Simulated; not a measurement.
# Charge state −1 of V_O in ThSiO4 (I4_1/amd)

Wanted: the geometry of V_O at charge −1 in ThSiO4 (I4_1/amd), and the states that it brings. We take a cell of 48 host atoms with 1 O taken out.

Calculated with an electronic-structure code; plane-wave PAW DFT, r2SCAN; relaxation and single points of a defect supercell at fixed charge in a uniform background.

### Step 1. Starting point

The cell holds 47 atoms: 8 Th, 8 Si and 31 O. Cell: a = 9.549 Å, b = 9.549 Å, c = 10.113 Å, α = 58.0°, β = 58.0°, γ = 64.0°. It derives from ThSiO4 (space group I4_1/amd). Nearest the centre at fractional (0.494, 0.671, 0.506): Si11 at 1.64 Å, Th6 at 2.38 Å, Th4 at 2.47 Å, O30 at 2.52 Å, O33 at 2.75 Å, O46 at 2.75 Å, O42 at 2.86 Å, O20 at 3.07 Å. The cell carries charge −1.

The host's dielectric constants go in as inputs: (3.70, 3.70, 3.93) for the electrons alone, (14.53, 14.53, 12.47) with the ions, computed on the host (DFPT, PBEsol, on the r2SCAN cell), and a cell off the functional's own equilibrium shifts the ionic part.

The cell's shortest repeat is 9.5 Å.

The total moment is held at 1 μB.

### Step 2. Geometry, r2SCAN

Random displacements of about 0.08 Å break the site symmetry at the start, so that the relaxation can reach a distorted minimum if there is one. Forces are taken at the zone centre alone. The cell holds 1 electron more than the neutral one, with a uniform background that keeps it neutral on the whole. The electron count is odd, so at least one spin is unpaired; this run locks the moment at 1 μB.

qm1_M1.relax/input.yaml

```yaml
crystal:
  lattice:
    - [0.0, 7.1510808, 6.32788524]
    - [7.1510808, 0.0, 6.32788524]
    - [7.1510808, 7.1510808, 0.0]
  atoms:
    - { symbol: Th, position: [0.0, 0.0, 0.5] }
    - { symbol: Th, position: [0.25, 0.25, 0.75] }
    - { symbol: Th, position: [0.5, 0.5, 0.0] }
    - { symbol: Th, position: [0.75, 0.75, 0.25] }
    - { symbol: Th, position: [0.125, 0.625, 0.375] }
    - { symbol: Th, position: [0.375, 0.875, 0.625] }
    - { symbol: Th, position: [0.625, 0.125, 0.875] }
    - { symbol: Th, position: [0.875, 0.375, 0.125] }
    - { symbol: Si, position: [0.0, 0.0, 0.0] }
    - { symbol: Si, position: [0.25, 0.25, 0.25] }
    - { symbol: Si, position: [0.5, 0.5, 0.5] }
    - { symbol: Si, position: [0.75, 0.75, 0.75] }
    - { symbol: Si, position: [0.125, 0.625, 0.875] }
    - { symbol: Si, position: [0.375, 0.875, 0.125] }
    - { symbol: Si, position: [0.625, 0.125, 0.375] }
    - { symbol: Si, position: [0.875, 0.375, 0.625] }
    - { symbol: O, position: [0.24447616, 0.42069318, 0.25552384] }
    - { symbol: O, position: [0.49447616, 0.67069318, 0.50552384] }
    - { symbol: O, position: [0.74447616, 0.92069318, 0.75552384] }
    - { symbol: O, position: [0.99447616, 0.17069318, 0.00552384] }
    - { symbol: O, position: [0.11947616, 0.79569318, 0.70430682] }
    - { symbol: O, position: [0.36947616, 0.04569318, 0.95430682] }
    - { symbol: O, position: [0.61947616, 0.29569318, 0.20430682] }
    - { symbol: O, position: [0.86947616, 0.54569318, 0.45430682] }
    - { symbol: O, position: [0.04569318, 0.36947616, 0.63052384] }
    - { symbol: O, position: [0.29569318, 0.61947616, 0.88052384] }
    - { symbol: O, position: [0.54569318, 0.86947616, 0.13052384] }
    - { symbol: O, position: [0.79569318, 0.11947616, 0.38052384] }
    - { symbol: O, position: [0.17069318, 0.99447616, 0.82930682] }
    - { symbol: O, position: [0.42069318, 0.24447616, 0.07930682] }
    - { symbol: O, position: [0.67069318, 0.49447616, 0.32930682] }
    - { symbol: O, position: [0.92069318, 0.74447616, 0.57930682] }
    - { symbol: O, position: [0.07930682, 0.25552384, 0.24447616] }
    - { symbol: O, position: [0.32930682, 0.50552384, 0.49447616] }
    - { symbol: O, position: [0.57930682, 0.75552384, 0.74447616] }
    - { symbol: O, position: [0.82930682, 0.00552384, 0.99447616] }
    - { symbol: O, position: [0.20430682, 0.88052384, 0.29569318] }
    - { symbol: O, position: [0.45430682, 0.13052384, 0.54569318] }
    - { symbol: O, position: [0.70430682, 0.38052384, 0.79569318] }
    - { symbol: O, position: [0.95430682, 0.63052384, 0.04569318] }
    - { symbol: O, position: [0.13052384, 0.45430682, 0.86947616] }
    - { symbol: O, position: [0.38052384, 0.70430682, 0.11947616] }
    - { symbol: O, position: [0.63052384, 0.95430682, 0.36947616] }
    - { symbol: O, position: [0.88052384, 0.20430682, 0.61947616] }
    - { symbol: O, position: [0.00552384, 0.82930682, 0.17069318] }
    - { symbol: O, position: [0.25552384, 0.07930682, 0.42069318] }
    - { symbol: O, position: [0.50552384, 0.32930682, 0.67069318] }
    - { symbol: O, position: [0.75552384, 0.57930682, 0.92069318] }
  supercell: [1, 1, 1]
  defects: [{ vacancy: 17 }]
total_charge: -1
basis:
  ecutwfc: 500
  xc_grid: 2
hamiltonian:
  xc: r2scan
kpoints:
  mp_grid: { grid: [1, 1, 1] }
magnetization:
  spin_polarized: true
  initial_magnetization: 1
  spin_locking: { lock_magnetization: hard }
scf:
  occupations: { method: fixed }
  max_iter: 60
output:
  forces: true
  charged_corrections: { epsilon: [3.7, 3.7, 3.93], static_epsilon: [14.53, 14.53, 12.47] }
relax:
  f_tol: 0.03
  max_steps: 80
  random_displacement: { amplitude: 0.08, seed: 8124 }
checkpoint:
  write: "../qm1_M1.relax.run"
  compress: false
  write_wavefunctions: true
  write_every: 100000
```

Command:

```sh
$ dft run input.yaml --threads 4 --pin off --max-ram 7536MiB --backend cpu --events-out ev --progress --plain --runs-dir out
```

Numbers of over 12 decimals in the logs are rounded to 6 here.

Output:

```text
[... repeated set-up lines and file paths are left out, and long positions are rounded to six places ...]
Warning: This run holds its total moment fixed (magnetization.spin_locking.lock_magnetization: hard) and mixes its density by anderson or broyden (scf.mixing.algorithm, typed or taken by auto). [...]
Engine: dft, aarch64-unknown-linux-gnu
Pseudopotentials: kind: paw
Pseudopotential: Th, paw, valence charge 12, recommended cutoff 500 eV (meta_gga), Th.paw
Pseudopotential: Si, paw, valence charge 4, recommended cutoff 500 eV (meta_gga), Si.paw
Pseudopotential: O, paw, valence charge 6, recommended cutoff 500 eV (meta_gga), O.paw
Functional definition: r2SCAN
  parameter k0 = 0.174
  parameter k1 = 0.065
  parameter a1 = 4.9479
  exchange = r2scan_x(k0 = k0, k1 = k1, a1 = a1)
  correlation = r2scan_c
Crystal: 47 atoms, lattice volume = 647.190 Å³
Basis set: ecut = 500 eV, 16423 PW (Γ), exchange–correlation on 144×144×150 points (8 copies of the dense FFT grid, shifted against one another)
Bands: 205, of which v1, the nominal top of the filled ones, is band 158 counted from 1 (157 counted from 0)
Symmetry: 1 space group operations
k-points: 1
Non-local potential: Th, projectors of the file, l = 0: 3, l = 1: 2, l = 2: 2, l = 3: 3
Non-local potential: Si, projectors of the file, l = 0: 2, l = 1: 2, l = 2: 2
Non-local potential: O, projectors of the file, l = 0: 2, l = 1: 2, l = 2: 1
PAW form: soft (Blöchl's): semilocal exchange-correlation on the pseudo side does not see the compensation charge
PAW frozen core: Th, regenerated for the run's functional (the file was generated under x = pbe(κ = 0.804, μ = 0.219515), c = pbe(β = 0.066725))
PAW frozen core: Si, regenerated for the run's functional (the file was generated under x = pbe(κ = 0.804, μ = 0.219515), c = pbe(β = 0.066725))
PAW frozen core: O, regenerated for the run's functional (the file was generated under x = pbe(κ = 0.804, μ = 0.219515), c = pbe(β = 0.066725))
PAW one-centre angular grid: Th, 974 points (default); XC on 160 Gauss nodes
PAW one-centre angular grid: Si, 302 points (default); XC on 160 Gauss nodes
PAW one-centre angular grid: O, 302 points (default); XC on 160 Gauss nodes
Initial density: superposition of atomic densities (chi_scale 0.1, normalization cell, long waves kept (reshape's long-wave potential 0.12 eV rms))
Starting moments: Σ|m| = 1 μB on 47 of 47 sites
Initial wavefunctions: pseudopotential atomic-orbital guess
Functional: x = r2scan, c = r2scan; τ floored in thin density (d = 2e-4 eV/Å³)
SCF iter   1: F=—  HF=-128773.181529 eV  |F-HF|=—  |Δ(HF+E_count)|=         —  Δρ=3.68e-2 (↑3.68e-2 ↓3.56e-2)  dr2=4.96e1  dr2_τ=1.41e0  dr2_m=2.12e-1  M=1.000 μB ∫|m|=1.085 μB  β_m=1.20  ethr=3.10e-3  ⟨swp⟩=4.0  Hψ=1334  notcnv=0  defer=90
preconditioner: auto → Resta (q_TF=auto, 2.420 Å⁻¹)  ε∞=4.6  [insulator: Δε(μ)=0.217 eV  Ē_g=13.217 eV  n_scr=160 (ndim 8)  ℏωp=25.2 eV  f_vac=0.000  ε∞_Penn≈4.6]
spin=Collinear: Resta preconditioning applied to the charge; magnetization (m = ρ↑ − ρ↓) channel mixes plain (no charge-response kernel on spin).
SCF iter   2: F=—  HF=-128767.744526 eV  |F-HF|=—  |Δ(HF+E_count)|=    5.44e0  Δρ=2.40e-2 (↑2.37e-2 ↓2.40e-2)  dr2=2.20e1  dr2_τ=1.38e-1  dr2_m=1.95e-2  M=1.000 μB ∫|m|=1.146 μB  β_m=1.20  ethr=3.10e-3  ⟨swp⟩=3.0  Hψ=764  notcnv=0  defer=84  κ⁻¹=1.0e0(r=1)
SCF iter   3: F=—  HF=-128766.190894 eV  |F-HF|=—  |Δ(HF+E_count)|=    1.55e0  Δρ=1.78e-2 (↑1.78e-2 ↓1.29e-2)  dr2=6.76e0  dr2_τ=7.94e-2  dr2_m=2.25e-1  M=1.000 μB ∫|m|=1.205 μB  β_m=1.20  ethr=3.10e-3  ⟨swp⟩=4.0  Hψ=1015  notcnv=0  defer=78  κ⁻¹=1.4e-1(r=2)
SCF iter   4: F=—  HF=-128766.113322 eV  |F-HF|=—  |Δ(HF+E_count)|=   7.76e-2  Δρ=1.12e-2 (↑1.12e-2 ↓1.07e-2)  dr2=3.86e0  dr2_τ=3.45e-2  dr2_m=8.95e-3  M=1.000 μB ∫|m|=1.205 μB  β_m=1.20  ethr=2.15e-3  ⟨swp⟩=3.5  Hψ=774  notcnv=0  defer=84  κ⁻¹=3.4e-2(r=3)
SCF iter   5: F=—  HF=-128766.320739 eV  |F-HF|=—  |Δ(HF+E_count)|=   2.07e-1  Δρ=1.39e-2 (↑1.39e-2 ↓4.60e-3)  dr2=3.64e0  dr2_τ=5.57e-2  dr2_m=2.48e-1  M=1.000 μB ∫|m|=1.214 μB  β_m=1.20  ethr=1.23e-3  ⟨swp⟩=5.0  Hψ=887  notcnv=0  defer=92  κ⁻¹=1.5e-2(r=4)
SCF iter   6: F=—  HF=-128766.286836 eV  |F-HF|=—  |Δ(HF+E_count)|=   3.39e-2  Δρ=1.10e-2 (↑1.10e-2 ↓4.50e-3)  dr2=2.79e0  dr2_τ=3.10e-2  dr2_m=1.18e-1  M=1.000 μB ∫|m|=1.192 μB  β_m=1.20  ethr=1.15e-3  ⟨swp⟩=4.0  Hψ=408  notcnv=0  defer=87  κ⁻¹=2.6e-3(r=5)
SCF iter   7: F=—  HF=-128766.150117 eV  |F-HF|=—  |Δ(HF+E_count)|=   1.37e-1  Δρ=6.03e-3 (↑6.03e-3 ↓2.93e-3)  dr2=5.97e-1  dr2_τ=1.40e-2  dr2_m=5.36e-2  M=1.000 μB ∫|m|=1.119 μB  β_m=1.20  ethr=8.87e-4  ⟨swp⟩=5.5  Hψ=474  notcnv=0  defer=90  κ⁻¹=1.1e-3(r=6)
SCF iter   8: F=—  HF=-128766.231153 eV  |F-HF|=—  |Δ(HF+E_count)|=   8.10e-2  Δρ=6.83e-3 (↑6.83e-3 ↓1.71e-3)  dr2=8.79e-1  dr2_τ=9.82e-3  dr2_m=6.39e-2  M=1.000 μB ∫|m|=1.112 μB  β_m=1.20  ethr=1.90e-4  ⟨swp⟩=5.5  Hψ=479  notcnv=0  defer=91  κ⁻¹=1.1e-3(r=7)
SCF iter   9: F=—  HF=-128766.228958 eV  |F-HF|=—  |Δ(HF+E_count)|=   2.19e-3  Δρ=6.45e-3 (↑6.45e-3 ↓1.72e-3)  dr2=8.01e-1  dr2_τ=8.75e-3  dr2_m=5.53e-2  M=1.000 μB ∫|m|=1.108 μB  β_m=1.20  ethr=1.90e-4  ⟨swp⟩=1.5  Hψ=428  notcnv=0  defer=90  κ⁻¹=1.8e-5(r=8)
SCF iter  10: F=—  HF=-128766.204334 eV  |F-HF|=—  |Δ(HF+E_count)|=   2.46e-2  Δρ=3.81e-3 (↑3.81e-3 ↓1.65e-3)  dr2=2.96e-1  dr2_τ=2.85e-3  dr2_m=1.64e-2  M=1.000 μB ∫|m|=1.106 μB  β_m=1.20  ethr=1.90e-4  ⟨swp⟩=5.5  Hψ=352  notcnv=0  defer=91  κ⁻¹=1.4e-5(r=8)
SCF iter  11: F=—  HF=-128766.203007 eV  |F-HF|=—  |Δ(HF+E_count)|=   1.33e-3  Δρ=2.49e-3 (↑2.49e-3 ↓9.48e-4)  dr2=1.08e-1  dr2_τ=1.62e-3  dr2_m=9.49e-3  M=1.000 μB ∫|m|=1.133 μB  β_m=1.20  ethr=9.41e-5  ⟨swp⟩=7.5  Hψ=976  notcnv=0  defer=90  κ⁻¹=1.9e-5(r=8)
SCF iter  12: F=—  HF=-128766.208280 eV  |F-HF|=—  |Δ(HF+E_count)|=   5.27e-3  Δρ=2.19e-3 (↑2.19e-3 ↓5.75e-4)  dr2=9.43e-2  dr2_τ=1.10e-3  dr2_m=7.31e-3  M=1.000 μB ∫|m|=1.128 μB  β_m=1.20  ethr=3.42e-5  ⟨swp⟩=4.5  Hψ=403  notcnv=0  defer=91  κ⁻¹=1.9e-5(r=8)
SCF iter  13: F=—  HF=-128766.204666 eV  |F-HF|=—  |Δ(HF+E_count)|=   3.61e-3  Δρ=6.48e-4 (↑6.48e-4 ↓4.46e-4)  dr2=9.28e-3  dr2_τ=1.12e-4  dr2_m=4.62e-4  M=1.000 μB ∫|m|=1.118 μB  β_m=1.20  ethr=3.00e-5  ⟨swp⟩=5.0  Hψ=407  notcnv=0  defer=91  κ⁻¹=4.1e-5(r=8)
SCF iter  14: F=—  HF=-128766.205909 eV  |F-HF|=—  |Δ(HF+E_count)|=   1.24e-3  Δρ=7.41e-4 (↑7.41e-4 ↓2.72e-4)  dr2=9.68e-3  dr2_τ=1.18e-4  dr2_m=7.01e-4  M=1.000 μB ∫|m|=1.116 μB  β_m=1.20  ethr=2.95e-6  ⟨swp⟩=5.5  Hψ=742  notcnv=0  defer=91  κ⁻¹=3.6e-5(r=8)
[...]
SCF iter   7: F=—  HF=-128769.916714 eV  |F-HF|=—  |Δ(HF+E_count)|=   4.05e-6  Δρ=1.42e-5 (↑1.42e-5 ↓1.29e-5)  dr2=6.19e-6  dr2_τ=4.14e-8  dr2_m=9.45e-8  M=1.000 μB ∫|m|=1.097 μB  β_m=1.20  ethr=3.87e-9  ⟨swp⟩=2.5  Hψ=641  notcnv=0  defer=76  κ⁻¹=9.2e-5(r=6)
SCF iter   8: F=—  HF=-128769.916715 eV  |F-HF|=—  |Δ(HF+E_count)|=   1.77e-6  Δρ=6.21e-6 (↑6.21e-6 ↓6.08e-6)  dr2=9.36e-7  dr2_τ=1.46e-8  dr2_m=5.53e-8  M=1.000 μB ∫|m|=1.098 μB  β_m=1.20  ethr=1.97e-9  ⟨swp⟩=3.5  Hψ=643  notcnv=0  defer=76  κ⁻¹=3.5e-5(r=7)
SCF iter   9: F=—  HF=-128769.916716 eV  |F-HF|=—  |Δ(HF+E_count)|=   4.78e-7  Δρ=3.71e-6 (↑3.66e-6 ↓3.71e-6)  dr2=3.70e-7  dr2_τ=3.45e-9  dr2_m=1.11e-8  M=1.000 μB ∫|m|=1.098 μB  β_m=1.20  ethr=2.97e-10  ⟨swp⟩=3.0  Hψ=642  notcnv=0  defer=76  κ⁻¹=9.1e-6(r=8)
SCF iter  10: F=—  HF=-128769.916716 eV  |F-HF|=—  |Δ(HF+E_count)|=   1.55e-7  Δρ=2.50e-6 (↑2.50e-6 ↓2.28e-6)  dr2=1.48e-7  dr2_τ=1.95e-9  dr2_m=4.99e-9  M=1.000 μB ∫|m|=1.098 μB  β_m=1.20  ethr=1.18e-10  ⟨swp⟩=3.5  Hψ=681  notcnv=0  defer=76  κ⁻¹=7.6e-5(r=8)
SCF iter  11: F=—  HF=-128769.916716 eV  |F-HF|=—  |Δ(HF+E_count)|=   4.63e-8  Δρ=1.35e-6 (↑1.35e-6 ↓1.11e-6)  dr2=3.63e-8  dr2_τ=4.78e-10  dr2_m=8.57e-10  M=1.000 μB ∫|m|=1.098 μB  β_m=1.20  ethr=3.17e-11  ⟨swp⟩=5.5  Hψ=1269  notcnv=0  κ⁻¹=2.3e-5(r=8)
SCF iter  12: F=-128769.916716 eV  HF=-128769.916716 eV  |F-HF|=3.30e-9  |Δ(HF+E_count)|=   6.26e-9  Δρ=6.60e-7 (↑6.60e-7 ↓6.27e-7)  dr2=7.68e-9  dr2_τ=1.08e-10  dr2_m=2.23e-10  M=1.000 μB ∫|m|=1.098 μB  ethr=1.15e-11  ⟨swp⟩=4.5  Hψ=1040  notcnv=0
SCF 9 converged in 12 iterations: F = -128769.916716 eV  dr2 = 7.68e-9
relax step   9: F+E_penalty+E_count = -128769.91671603 eV  Δ(F+E_penalty+E_count) = -1.401e-3 eV  max|allowed force component| = 2.248e-2 eV/Å  Δτ_max = 0.0162 Å  (12 SCF iters, accepted)
NSCF: frozen V_eff on 1 k-points
the band table was solved once a step of the walk had ended and its energy, with any forces and stress, was formed, with the checks that follow a solve (2010 applications of the Hamiltonian). They found nothing against the state; [...]
iter 1 solved again at ethr=2.43e-12 eV; its pass at ethr=3.10e-3 eV (dr2=7.66e-9 eV) is discarded
SCF iter   1: F=—  HF=-128769.916716 eV  |F-HF|=—  |Δ(HF+E_count)|=         —  Δρ=6.60e-7 (↑6.60e-7 ↓6.27e-7)  dr2=7.68e-9  dr2_τ=1.08e-10  dr2_m=2.22e-10  M=1.000 μB ∫|m|=1.098 μB  β_m=1.20  ethr=2.43e-12  ⟨swp⟩=2.0  Hψ=1455  notcnv=0
SCF iter   2: F=-128769.916716 eV  HF=-128769.916716 eV  |F-HF|=2.71e-9  |Δ(HF+E_count)|=   2.60e-9  Δρ=5.38e-7 (↑5.38e-7 ↓4.61e-7)  dr2=5.15e-9  dr2_τ=5.74e-11  dr2_m=8.09e-11  M=1.000 μB ∫|m|=1.098 μB  ethr=2.43e-12  ⟨swp⟩=3.5  Hψ=725  notcnv=0
SCF 10 converged in 2 iterations: F = -128769.916716 eV  dr2 = 5.15e-9
NSCF: frozen V_eff on 1 k-points
the band table was solved once a step of the walk had ended and its energy, with any forces and stress, was formed, with the checks that follow a solve (1379 applications of the Hamiltonian). They found nothing against the state; [...]
SCF converged after 2 iterations
Stability not checked: this state was not tested for a lower state beside it, because the mixer in use, unlike msr1, does not test its closes by its own steps (another_mixer; see scf.mixing.algorithm and scf.lower_state_search)
Magnetization: 1.0000 μB (158.0000 up, 157.0000 down)
Absolute magnetization: 1.0997 μB (∫|ρ↑−ρ↓|, with the PAW one-centre terms)
Spin contamination: 0.0044 ħ² per cell (⟨S²⟩ above its minimum at these occupations)
Per-site moments (μB) at R_I (Å): [(0.00212203, 0.972161), (0.00249287, 0.974300), (0.00997943, 0.978128), [... 44 left out ...]
Free energy (F): -128769.916716 eV
Harris-Foulkes:  -128769.916716 eV  (|F-HF|=2.71e-9)
Internal energy: -128769.916716 eV  (E = F + TS)
E sigma→0 (E₀):  -128769.916716 eV
Fermi energy:    12.069578 (↑ 12.069578, ↓ 9.230971) eV
--- Per-component energies (eV) ---
  E_band       = -627.866443
  E_kinetic    = 7724.355992
  E_local      = -15533.396256  (includes V_loc(G=0)·N_el)
  E_nonlocal   = 2903.221849
  E_hartree    = 5397.433984
  E_xc         = -5719.090953
  E_vxc        = -5311.088434  (∫ρ·V_xc dr)
  E_paw        = -105725.780555  (= ΣΔE_a)
  E_vpaw       = -1520.305348  (= ΣTr[D̂ρ^β])
  E_aug_tail   = 0.033938  (compensation charges beyond the density's cutoff)
  E_vtau       = 314.443679  (kinetic-family band-sum trace: ∫τ·v_τ [+ j·A + Jᵃ·Aᵃ] dr)
  E_ewald      = -17816.275476
  E_core_change = -0.419238  (= ΣΔE_core)
  E_smearing   = -0.000000  (= −TS)
  E_closure    = -0.000000  (closes the sum)
  E_deformation_potential = -17.228516  (in the stress; not in F)
  Σ components = -128769.916716   (vs F -128769.916716, Δ=0.00e0)
--- Forces (eV/Å), atoms counted from 1 ---
  atom   1  Th     0.00539443    -0.00698938     0.00406009
  atom   2  Th     0.00087790    -0.00084015    -0.02248685
  [... 1 atom left out ...]
  atom   4  Th     0.01269713    -0.00705106     0.00766906
  [... 1 atom left out ...]
  atom   6  Th    -0.00333305    -0.01503339     0.01785716
  [... 4 atoms left out ...]
  atom  11  Si     0.00127951     0.01880752     0.01737236
  [... 8 atoms left out ...]
  atom  20  O     -0.00073628    -0.00340309    -0.00397470
  [... 2 atoms left out ...]
  atom  23  O      0.00806042    -0.00963786    -0.00951399
  [... 1 atom left out ...]
  atom  25  O      0.00084300     0.00009827    -0.01546995
  [... 4 atoms left out ...]
  atom  30  O      0.00131695    -0.01506664    -0.00213645
  [... 2 atoms left out ...]
  atom  33  O     -0.00636626    -0.01187197     0.01499185
  [... 8 atoms left out ...]
  atom  42  O     -0.00798566    -0.00322986     0.01721305
  [... 3 atoms left out ...]
  atom  46  O     -0.01968631     0.01564534    -0.01661447
  [... 1 atom left out ...]
  max |Σ_I F_I| component: 3.73e-4 eV/Å
--- Charged-cell corrections in eV (Makov–Payne, q = -1.000 e, ε = [14.530, 14.530, 12.470]) ---
  F (periodic)     = -128769.916716  (uncorrected; the corrections below are reported, never added to it)
  E_corr1          = +0.174104  (monopole, q²α_M/2ε̄L, of the cell on which ε is isotropic)
  F Makov-Payne    = -128769.742612  (F + E_corr1; no measured alignment; for a localised charge, not one spread in a band: unchecked)
  no potential alignment in this run, which stands beside a crystal: run the host's input off dft write-host-input, and read the two finished runs by dft place-levels (neither reads a slab, a wire or a sheet, whose cell leaves a vacuum)
--- Band table (eV) ---
  k-point 0 ↑: bands = ["-30.3681", "-30.3548", "-30.2977", "-30.2496", [... 197 left out ...] "13.8569", "13.8749", "13.8905", "13.9282"]
  k-point 0 ↓: bands = ["-30.3658", "-30.3466", "-30.2936", "-30.2483", [... 197 left out ...] "13.8846", "13.9135", "13.9248", "13.9598"]
--- Relaxed structure (9 steps of the walk, 8 accepted, 0 SCFs on fresh bases) ---
  F+E_penalty+E_count = -128769.91671603 eV   max|allowed force component| = 2.248e-2 eV/Å
  atoms:
    - { symbol: Th, position: [0.002645, -0.001384, 0.499330] }
    - { symbol: Th, position: [0.253295, 0.249975, 0.747208] }
    [... 1 atom left out ...]
    - { symbol: Th, position: [0.746115, 0.748707, 0.256692] }
    [... 1 atom left out ...]
    - { symbol: Th, position: [0.385359, 0.865878, 0.618067] }
    [... 4 atoms left out ...]
    - { symbol: Si, position: [0.486625, 0.523968, 0.506656] }
    [... 8 atoms left out ...]
    - { symbol: O, position: [0.114871, 0.797169, 0.707013] }
    [... 2 atoms left out ...]
    - { symbol: O, position: [0.877740, 0.541710, 0.451718] }
    [... 1 atom left out ...]
    - { symbol: O, position: [0.298295, 0.617143, 0.877844] }
    [... 4 atoms left out ...]
    - { symbol: O, position: [0.666761, 0.498405, 0.336258] }
    [... 2 atoms left out ...]
    - { symbol: O, position: [0.327292, 0.499634, 0.494435] }
    [... 8 atoms left out ...]
    - { symbol: O, position: [0.630296, 0.964512, 0.359884] }
    [... 3 atoms left out ...]
    - { symbol: O, position: [0.499954, 0.335626, 0.674518] }
    [... 1 atom left out ...]
```

Wall time 3.2 min (4 threads of Arm Neoverse V1, shared host); peak memory 1.5 GiB; 13 min of CPU time.

The steps of the relaxation:

| step | energy less that of the first step (eV) | largest force component (eV/Å) |
| --- | --- | --- |
| 1 | 0.0000 | 4.7351 |
| 2 | -1.8021 | 3.1224 |
| 3 | -3.2660 | 1.5306 |
| 4 | -3.5133 | 0.6264 |
| 5 | -3.6827 | 0.2206 |
| 6 | -3.6592 | 0.3316 |
| 7 | -3.7074 | 0.0874 |
| 8 | -3.7092 | 0.0667 |
| 9 | -3.7106 | 0.0225 |

Relaxation step 6 was tried and not accepted.

The atoms that moved most (Å, from the sites as typed, ahead of the random displacement, the mean shift of all atoms taken out):

| atom | dx | dy | dz | length |
| --- | --- | --- | --- | --- |
| Si11 | 0.218 | -0.050 | 0.059 | 0.231 |
| Th6 | -0.116 | 0.022 | 0.000 | 0.118 |
| O42 | 0.004 | -0.072 | 0.055 | 0.091 |
| O30 | 0.077 | 0.020 | -0.008 | 0.080 |
| O33 | -0.043 | -0.017 | -0.058 | 0.074 |
| O46 | 0.072 | -0.015 | -0.003 | 0.073 |
| O23 | -0.048 | 0.039 | 0.019 | 0.064 |
| O22 | 0.053 | -0.008 | 0.024 | 0.059 |

The largest force component ends at 0.0225 eV/Å, within the tolerance of 0.03 eV/Å. The energy fell by 3.71 eV, counted from the randomly displaced start.

Neighbours of the ideal centre at the end:

| atom | distance (Å) |
| --- | --- |
| Si11 | 1.429 |
| Th6 | 2.267 |
| Th4 | 2.417 |
| O30 | 2.443 |
| O46 | 2.705 |
| O33 | 2.811 |
| O42 | 2.919 |
| O25 | 3.046 |
| O26 | 3.091 |

(Part 1 of 2 ends here.)

[Logs are printed without paths, hosts, clocks, repeated set-up lines and the standing remarks that a program may print on its own settings, such as how far it seeks lower states.]

[Hosts, paths, dates, database ids (printed as entryN), source tags and the programs' standing remarks are cut or masked in the printed files.]

[A defect's name tells the site on which it was built; relaxed atoms can leave that site.]

[For some hosts the program warned that the k-mesh of the response run may be too coarse for force constants and the static dielectric constant; such warnings are not shown here.]
